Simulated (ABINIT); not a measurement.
## HfS2 (P-3m1): ε∞ along x against volume

The cell of HfS2 (P-3m1) is scaled evenly and the response computed anew at each volume, on one mesh. The atoms keep their fractional positions. x, y and z are the Cartesian axes of the input cell.

Cell: a, b, c = 3.640, 3.640, 6.056 Å (primitive vectors), 3 atoms.

Method: ABINIT 10.8.3, PBE, independent particles, k-mesh 12×12×6, Lorentzian half width 0.04 eV.

Launch of the response step: `optic optic.abi`. The series took 34.2 min in all, its band step included, on 4 threads of AMD EPYC (Zen 3), with other jobs on the host.

| V/V₀ | V (Å³, primitive cell) | ε∞ along x |
| --- | --- | --- |
| 0.94 | 65.30 | 10.790 |
| 0.97 | 67.39 | 10.487 |
| 1.00 | 69.47 | 10.235 |
| 1.03 | 71.56 | ? |
| 1.06 | 73.64 | 9.841 |

For small changes the quantity should be close to linear in ln V.

Working, on the rows shown:

| x = ln(V/V₀) | y = ε∞ along x |
| --- | --- |
| -0.0618754 | 10.79 |
| -0.0304592 | 10.487 |
| 0 | 10.235 |
| 0.0582689 | 9.841 |

Means: x̄ = -0.0085164, ȳ = 10.338. Σ(x − x̄)(y − ȳ) = -0.06146, Σ(x − x̄)² = 0.007861. Slope = -0.06146 / 0.007861 = -7.818; intercept = ȳ − slope · x̄ = 10.272. The line misses the rows shown by at most 0.037.

Task: What does the fit predict for the withheld row, and how well does it do?

Result: At x = 0.029559 the line gives y = 10.041. The run gave 10.020, so the interpolation is off by 0.021, 2 % of the range in the table.

Between the rows on either side of x = 0 the slope is (10.02 − 10.487) / (0.029559 − (-0.030459)) = -7.781. So d ln ε∞/d ln V = -0.76 at V₀: ε∞ rises under slight compression. Excitons are left out and so are local fields; PBE gaps are as a rule too small. The values come from a sum over the points of one k-mesh and carry its error, which grows as the direct gap shrinks. Spin-orbit coupling is left out.
